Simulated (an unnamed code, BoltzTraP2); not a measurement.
**Strain and the band edges of K2Te**

What does a small strain do to the gap and valleys of K2Te? The cell was relaxed beforehand at this level; its volume lies 8.1 % under that of the starting entry.

Program: the unnamed code. Level of theory: DFT LDA, scalar-relativistic, plane waves, PAW. Results are calculated unless marked as measured.

The database entry behind the starting cell differs from later determinations by our own check (0.1 to 0.3 % short, probably kX units), so it need not match the best structure at ambient conditions.

## (1) The starting structure

The structure is cubic, space group Fm-3m (No. 225). Conventional cell: a = 7.928 Å, b = 7.928 Å, c = 7.928 Å, α = 90.00°, β = 90.00°, γ = 90.00°. Nearest to K lie 4 Te at 3.43 Å. Nearest to Te lie 8 K at 3.43 Å. Farther neighbours and most contacts between anions are not listed.

## (2) Tighter thresholds

The runs that follow take small differences, which need a base closer to rest than an ordinary relaxation gives.

Contents of input.yaml:

```yaml
crystal:
  lattice:
    - [0.0, 3.9639756411, 3.9639756411]
    - [3.9639756411, 0.0, 3.9639756411]
    - [3.9639756411, 3.9639756411, 0.0]
  atoms:
    - { symbol: K, position: [0.25, 0.25, 0.25] }
    - { symbol: K, position: [0.75, 0.75, 0.75] }
    - { symbol: Te, position: [0.0, 0.0, 0.0] }
kpoints:
  mp_grid: { grid: [6, 6, 6] }
hamiltonian:
  xc: lda
scf:
  occupations: { method: fixed }
output:
  forces: true
  stress: true
  eigenvalues: true
relax:
  adjacent_minimum: "off"
  f_tol: 0.001
  max_steps: 60
  cell: { stress_tol: 0.01 }
```

Run with:

```console
> dft run input.yaml --threads 2 --pin off --max-ram 5120MiB --backend cpu --events-out ev --progress --plain --runs-dir out
```

Numbers of over 12 decimals in the logs are rounded to 6 here.

Log:

```text
Engine: dft, x86_64-unknown-linux-gnu
Pseudopotentials: kind: paw
Pseudopotential: K, paw, valence charge 9, recommended cutoff 420 eV (normal), K.paw
Pseudopotential: Te, paw, valence charge 16, recommended cutoff 420 eV (normal), Te.paw
Functional definition: SPW92
  exchange = slater_x
  correlation = pw_c
Crystal: 3 atoms, lattice volume = 124.573 Å³
Basis set: ecut = 420 eV, 2421 PW (Γ)
[...]
F+E_penalty+E_count = -9822.83008125 eV   max|allowed force component| = 7.016e-17 eV/Å   (the final SCF, on the basis selected at the relaxed cell)
  cell:  # Å, volume = 124.5173 Å³
    - [0, 3.963388, 3.963388]
    - [3.963388, 0, 3.963388]
    - [3.963388, 3.963388, 0]
  atoms:
    - { symbol: K, position: [0.250000, 0.250000, 0.250000] }
    - { symbol: K, position: [0.750000, 0.750000, 0.750000] }
    - { symbol: Te, position: [0, 0, 0] }
[key lines of the parts left out:]
SCF converged after 6 iterations
Free energy (F): -9822.830081 eV
Fermi energy:    2.839356 eV
P = ⅓ Tr σ = -0.0069 GPa (-0.069 kbar)
```

It took 2.1 s on 2 threads of Intel Xeon 6975P-C (Granite Rapids), shared host; peak memory 0.42 GiB; 3.9 s of CPU time.

Little changed from the start: no atom moved by 0.005 Å and no cell edge by 0.1 %.

Numbers from this step:

```
free energy                         : -9822.8301 eV
pressure                            : -0.006919 GPa
energy per atom                     : -3274.2767 eV
volume per atom                     : 41.51 Å³
VBM k                               : 0, 0.3333, -0.3333
CBM k                               : 0, 0, 0
gap on the ground-state mesh        : 2.145 eV
direct gap on the ground-state mesh : 2.248 eV
```

## (3) Curvature at the band edges

The curvature is taken from levels at small steps around each extremum, in 13 directions and at two step lengths.

Contents of input.yaml:

```yaml
crystal:
  lattice:
    - [0.0, 3.9633881893, 3.9633881893]
    - [3.9633881893, 0.0, 3.9633881893]
    - [3.9633881893, 3.9633881893, 0.0]
  atoms:
    - { symbol: K, position: [0.25, 0.25, 0.25] }
    - { symbol: K, position: [0.75, 0.75, 0.75] }
    - { symbol: Te, position: [0.0, 0.0, 0.0] }
kpoints:
  mp_grid: { grid: [6, 6, 6] }
hamiltonian:
  xc: lda
scf:
  occupations: { method: gaussian, width: 0.01 }
  n_extra_bands: 9
output:
  eigenvalues: true
  eigenstates:
    kpoints:
      - [0.0, 0.0, 0.0]
      - [0.0, 0.005046343, 0.005046343]
      - [0.005046343, 0.0, 0.005046343]
      - [0.005046343, 0.005046343, 0.0]
      - [0.003568303, 0.003568303, 0.007136606]
      - [-0.003568303, 0.003568303, 0.0]
      - [0.003568303, 0.007136606, 0.003568303]
      - [-0.003568303, 0.0, 0.003568303]
      [... 151 more points cut here ...]
checkpoint:
  read: start.run
  write: ck
  compress: false
  write_wavefunctions: false
  write_every: 100000
```

Log:

```text
[...]
Crystal: 3 atoms, lattice volume = 124.517 Å³
Basis set: ecut = 420 eV, 2421 PW (Γ)
Bands: 26, of which v1, the nominal top of the filled ones, is band 17 counted from 1 (16 counted from 0)
Symmetry: 48 space group operations
[...]
k-points: 16 of 216
[...]
--- Band table (eV; the first three rows and the last of 16) ---
  k-point 0: bands = [... 13 lower, -5.8566, 2.7368, 2.7368, 2.7368, 4.9844, 7.7073, 7.7073, 9.5645, ... 5 higher]
  k-point 1: bands = [... 13 lower, -5.8098, 2.4673, 2.7601, 2.7601, 5.5685, 7.7018, 7.7018, 9.1613, ... 5 higher]
  k-point 2: bands = [... 13 lower, -5.7179, 2.1396, 2.8062, 2.8062, 6.4878, 7.7501, 7.7501, 8.0905, ... 5 higher]
  k-point 15: bands = [... 13 lower, -5.6209, 2.1327, 2.5761, 2.8088, 6.0377, 7.5035, 8.3935, 8.7351, ... 5 higher]
[key lines of the parts left out:]
SCF converged after 2 iterations
Free energy (F): -9822.830081 eV
Fermi energy:    3.911924 eV
```

It took 4.4 s on 2 threads; peak memory 0.54 GiB; 8.5 s of CPU time.

This step gave:

| Item | Value |
| --- | --- |
| gap | 2.145 eV |
| least direct gap at the extrema | 2.248 eV |

Principal masses from central differences at 0.008 and 0.03 1/Å; none where several bands meet, where no mass tensor could be fitted or where the gap at the point is too small for a parabola. Band extrema:

```tsv
band	point	k1	k2	k3	valleys in the zone	degeneracy	E - E_VBM (eV)	direct gap there (eV)	m1 (m_e)	m2 (m_e)	m3 (m_e)	DOS mass of one valley (m_e)	conductivity mass (m_e)	non-parabolicity (1/eV)
conduction	Γ	0	0	0	1	1	2.145	2.248	0.279	0.279	0.279	0.279	0.279	-
conduction	X	0	-0.5	-0.5	3	1	2.98	2.987	0.651	0.933	0.933	0.827	0.815	-
valence	Γ-K 0.92	0	0.3438	-0.3438	12	1	0	3.427	3.04	18.1	22.8	10.8	7.01	-
```

The refined gap is 2.145 eV, within a few meV of the value on the ground-state mesh. Spin–orbit coupling is left out, and with these heavy atoms it can move the edges and change the masses.

## (4) Strained cell: uniform, +0.5 %

Uniform scaling of the cell gives the volume potentials and the stiffness against it.

The cell differs from the one that the last finished run ended in (a 5.605 → 5.633 Å, b 5.605 → 5.633 Å, c 5.605 → 5.633 Å).

Contents of input.yaml:

```yaml
crystal:
  lattice:
    - [0.0, 3.9832051302, 3.9832051302]
    - [3.9832051302, 0.0, 3.9832051302]
    - [3.9832051302, 3.9832051302, 0.0]
  atoms:
    - { symbol: K, position: [0.25, 0.25, 0.25] }
    - { symbol: K, position: [0.75, 0.75, 0.75] }
    - { symbol: Te, position: [0.0, 0.0, 0.0] }
kpoints:
  mp_grid: { grid: [6, 6, 6] }
hamiltonian:
  xc: lda
scf:
  occupations: { method: gaussian, width: 0.01 }
  n_extra_bands: 6
output:
  forces: true
  stress: true
  eigenvalues: true
  eigenstates:
    kpoints:
      - [0.0, 0.0, 0.0]
      - [0.0, -0.343810576, 0.343810576]
      - [-0.343810576, 0.0, 0.343810576]
      - [-0.343810576, 0.343810576, 0.0]
      - [-0.343810576, 0.312378848, -0.343810576]
      - [-0.343810576, -0.343810576, 0.312378848]
      - [0.312378848, -0.343810576, -0.343810576]
  write_potential: true
  volumetric_format: npy
```

Log:

```text
[...]
Crystal: 3 atoms, lattice volume = 126.394 Å³
Basis set: ecut = 420 eV, 2445 PW (Γ)
Bands: 23, of which v1, the nominal top of the filled ones, is band 17 counted from 1 (16 counted from 0)
Symmetry: 48 space group operations
[...]
k-points: 16 of 216
[...]
k-point 0: bands = [... 13 lower, -5.9467, 2.6439, 2.6439, 2.6439, 4.8494, 7.6046, 7.6046, 9.4016, ... 2 higher]
  k-point 1: bands = [... 13 lower, -5.9025, 2.3754, 2.6656, 2.6656, 5.4270, 7.5963, 7.5963, 8.9995, ... 2 higher]
  k-point 2: bands = [... 13 lower, -5.8157, 2.0485, 2.7084, 2.7084, 6.3392, 7.6372, 7.6372, 7.9511, ... 2 higher]
  k-point 15: bands = [... 13 lower, -5.7236, 2.0424, 2.4766, 2.7041, 5.9385, 7.3744, 8.2598, 8.5990, ... 2 higher]
[key lines of the parts left out:]
SCF converged after 6 iterations
Free energy (F): -9822.828562 eV
Fermi energy:    3.793312 eV
P = ⅓ Tr σ = -0.2495 GPa (-2.495 kbar)
```

Run time: 1.2 s. Hardware: 2 threads; peak memory 0.42 GiB; 2.2 s of CPU time.

From the run's Fermi level; bands 1 to 17 are filled. Levels at the listed points:

```tsv
k1	k2	k3	band 15 (eV)	band 16 (eV)	band 17 (eV)	band 18 (eV)	band 19 (eV)	band 20 (eV)
0	0	0	-1.149	-1.149	-1.149	1.056	3.811	3.811
0	-0.3438	0.3438	-1.631	-1.463	-1.056	2.372	3.607	4.491
-0.3438	0	0.3438	-1.631	-1.463	-1.056	2.372	3.607	4.491
-0.3438	0.3438	0	-1.631	-1.463	-1.056	2.372	3.607	4.491
-0.3438	0.3124	-0.3438	-1.631	-1.463	-1.056	2.372	3.607	4.491
-0.3438	-0.3438	0.3124	-1.631	-1.463	-1.056	2.372	3.607	4.491
0.3124	-0.3438	-0.3438	-1.631	-1.463	-1.056	2.372	3.607	4.491
```

The pressure is -0.25 GPa.

The run ends at a pressure of -0.25 GPa.

## (5) Strained cell: uniform, -0.5 %

The same strain reversed: the difference of the two runs gives the linear term.

The cell differs from the one that the last finished run ended in (a 5.633 → 5.577 Å, b 5.633 → 5.577 Å, c 5.633 → 5.577 Å).

input.yaml, as its differences from that of step 4:

```diff
@@ -2,5 +2,5 @@
   lattice:
-    - [0.0, 3.9832051302, 3.9832051302]
-    - [3.9832051302, 0.0, 3.9832051302]
-    - [3.9832051302, 3.9832051302, 0.0]
+    - [0.0, 3.9435712483, 3.9435712483]
+    - [3.9435712483, 0.0, 3.9435712483]
+    - [3.9435712483, 3.9435712483, 0.0]
   atoms:
```

Log:

```text
[...]
Crystal: 3 atoms, lattice volume = 122.659 Å³
Basis set: ecut = 420 eV, 2421 PW (Γ)
Bands: 23, of which v1, the nominal top of the filled ones, is band 17 counted from 1 (16 counted from 0)
Symmetry: 48 space group operations
[...]
k-points: 16 of 216
[...]
k-point 0: bands = [... 13 lower, -5.7643, 2.8319, 2.8319, 2.8319, 5.1224, 7.8117, 7.8117, 9.7309, ... 2 higher]
  k-point 1: bands = [... 13 lower, -5.7146, 2.5615, 2.8569, 2.8569, 5.7132, 7.8093, 7.8093, 9.3264, ... 2 higher]
  k-point 2: bands = [... 13 lower, -5.6173, 2.2331, 2.9066, 2.9066, 6.6395, 7.8649, 7.8649, 8.2327, ... 2 higher]
  k-point 15: bands = [... 13 lower, -5.5152, 2.2254, 2.6783, 2.9164, 6.1389, 7.6348, 8.5286, 8.8731, ... 2 higher]
[key lines of the parts left out:]
SCF converged after 6 iterations
Free energy (F): -9822.828663 eV
Fermi energy:    4.033487 eV
P = ⅓ Tr σ = 0.2540 GPa (2.540 kbar)
```

Run time: 1.3 s. Hardware: 2 threads; peak memory 0.41 GiB.

From the run's Fermi level; bands 1 to 17 are filled. Levels at the listed points:

```tsv
k1	k2	k3	band 15 (eV)	band 16 (eV)	band 17 (eV)	band 18 (eV)	band 19 (eV)	band 20 (eV)
0	0	0	-1.202	-1.202	-1.202	1.089	3.778	3.778
0	-0.3438	0.3438	-1.684	-1.505	-1.089	2.337	3.644	4.497
-0.3438	0	0.3438	-1.684	-1.505	-1.089	2.337	3.644	4.497
-0.3438	0.3438	0	-1.684	-1.505	-1.089	2.337	3.644	4.497
-0.3438	0.3124	-0.3438	-1.684	-1.505	-1.089	2.337	3.644	4.497
-0.3438	-0.3438	0.3124	-1.684	-1.505	-1.089	2.337	3.644	4.497
0.3124	-0.3438	-0.3438	-1.684	-1.505	-1.089	2.337	3.644	4.497
```

The pressure is 0.25 GPa.

The run ends at a pressure of 0.25 GPa.

## (6) Strained cell: along z, +0.5 %

A stretch along z lowers the symmetry: it can split degenerate edges and shift valleys on the z axis against those on x and y.

The cell differs from the one that the last finished run ended in (a 5.577 → 5.619 Å, b 5.577 → 5.619 Å, c 5.577 → 5.605 Å).

input.yaml, as its differences from that of step 5:

```diff
@@ -2,5 +2,5 @@
   lattice:
-    - [0.0, 3.9435712483, 3.9435712483]
-    - [3.9435712483, 0.0, 3.9435712483]
-    - [3.9435712483, 3.9435712483, 0.0]
+    - [0.0, 3.9633881893, 3.9832051302]
+    - [3.9633881893, 0.0, 3.9832051302]
+    - [3.9633881893, 3.9633881893, 0.0]
   atoms:
```

Log:

```text
[...]
Crystal: 3 atoms, lattice volume = 125.140 Å³
Basis set: ecut = 420 eV, 2429 PW (Γ)
Bands: 23, of which v1, the nominal top of the filled ones, is band 17 counted from 1 (16 counted from 0)
Symmetry: 16 space group operations
[...]
k-points: 30 of 216
[...]
k-point 0: bands = [... 13 lower, -5.8869, 2.7017, 2.7077, 2.7077, 4.9391, 7.6625, 7.6833, 9.5047, ... 2 higher]
  k-point 1: bands = [... 13 lower, -5.8409, 2.4365, 2.7258, 2.7311, 5.5211, 7.6561, 7.6768, 9.1070, ... 2 higher]
  k-point 2: bands = [... 13 lower, -5.7507, 2.1090, 2.7694, 2.7774, 6.4380, 7.7015, 7.7229, 8.0441, ... 2 higher]
  k-point 29: bands = [... 13 lower, -5.6556, 1.8990, 2.8029, 2.8029, 5.7818, 7.0765, 8.7122, 9.4285, ... 2 higher]
[key lines of the parts left out:]
SCF converged after 6 iterations
Free energy (F): -9822.829793 eV
Fermi energy:    3.874861 eV
P = ⅓ Tr σ = -0.0898 GPa (-0.898 kbar)
```

Run time: 1.9 s. Hardware: 2 threads; peak memory 0.44 GiB; 3.6 s of CPU time.

From the run's Fermi level; bands 1 to 17 are filled. Levels at the listed points:

```tsv
k1	k2	k3	band 15 (eV)	band 16 (eV)	band 17 (eV)	band 18 (eV)	band 19 (eV)	band 20 (eV)
0	0	0	-1.173	-1.167	-1.167	1.064	3.788	3.808
0	-0.3438	0.3438	-1.649	-1.481	-1.073	2.357	3.611	4.485
-0.3438	0	0.3438	-1.649	-1.481	-1.073	2.357	3.611	4.485
-0.3438	0.3438	0	-1.656	-1.479	-1.064	2.359	3.629	4.503
-0.3438	0.3124	-0.3438	-1.649	-1.481	-1.073	2.357	3.611	4.485
-0.3438	-0.3438	0.3124	-1.656	-1.479	-1.064	2.359	3.629	4.503
0.3124	-0.3438	-0.3438	-1.649	-1.481	-1.073	2.357	3.611	4.485
```

At this level the gap is 2.13 eV on the k-mesh of the self-consistent run, which can miss the band edges.

## (7) Strained cell: along z, -0.5 %

The opposite sign, so that central differences cancel the even orders.

The cell differs from the one that the last finished run ended in (a 5.619 → 5.591 Å, b 5.619 → 5.591 Å, γ 59.8 → 60.2°).

input.yaml, as its differences from that of step 6:

```diff
@@ -2,4 +2,4 @@
   lattice:
-    - [0.0, 3.9633881893, 3.9832051302]
-    - [3.9633881893, 0.0, 3.9832051302]
+    - [0.0, 3.9633881893, 3.9435712483]
+    - [3.9633881893, 0.0, 3.9435712483]
     - [3.9633881893, 3.9633881893, 0.0]
```

Log:

```text
[...]
Crystal: 3 atoms, lattice volume = 123.895 Å³
Basis set: ecut = 420 eV, 2421 PW (Γ)
Bands: 23, of which v1, the nominal top of the filled ones, is band 17 counted from 1 (16 counted from 0)
Symmetry: 16 space group operations
[...]
k-points: 30 of 216
[...]
k-point 0: bands = [... 13 lower, -5.8260, 2.7664, 2.7664, 2.7723, 5.0301, 7.7314, 7.7524, 9.6169, ... 2 higher]
  k-point 1: bands = [... 13 lower, -5.7782, 2.4985, 2.7896, 2.7949, 5.6165, 7.7270, 7.7479, 9.2160, ... 2 higher]
  k-point 2: bands = [... 13 lower, -5.6845, 2.1706, 2.8355, 2.8436, 6.5382, 7.7775, 7.7988, 8.1379, ... 2 higher]
  k-point 29: bands = [... 13 lower, -5.5868, 1.9690, 2.8623, 2.8623, 5.8581, 7.1395, 8.8006, 9.5463, ... 2 higher]
[key lines of the parts left out:]
SCF converged after 6 iterations
Free energy (F): -9822.829839 eV
Fermi energy:    3.953587 eV
P = ⅓ Tr σ = 0.0780 GPa (0.780 kbar)
```

Wall time 1.7 s (2 threads); peak memory 0.44 GiB; 3.2 s of CPU time.

From the run's Fermi level; bands 1 to 17 are filled. Levels at the listed points:

```tsv
k1	k2	k3	band 15 (eV)	band 16 (eV)	band 17 (eV)	band 18 (eV)	band 19 (eV)	band 20 (eV)
0	0	0	-1.187	-1.187	-1.181	1.077	3.778	3.799
0	-0.3438	0.3438	-1.67	-1.492	-1.076	2.348	3.636	4.5
-0.3438	0	0.3438	-1.67	-1.492	-1.076	2.348	3.636	4.5
-0.3438	0.3438	0	-1.663	-1.494	-1.085	2.346	3.619	4.482
-0.3438	0.3124	-0.3438	-1.67	-1.492	-1.076	2.348	3.636	4.5
-0.3438	-0.3438	0.3124	-1.663	-1.494	-1.085	2.346	3.619	4.482
0.3124	-0.3438	-0.3438	-1.67	-1.492	-1.076	2.348	3.636	4.5
```

The run ends at a pressure of 0.08 GPa.

(Continued in part 2 of 2.)

[Launcher and loader lines and one remark on files are left out of these logs.]

[Logs are printed without paths, hosts, clocks, repeated set-up lines and the standing remarks that a program may print on its own settings, such as how far it seeks lower states.]

[Hosts, paths, dates, database ids (printed as entryN), source tags and the programs' standing remarks are cut or masked in the printed files.]
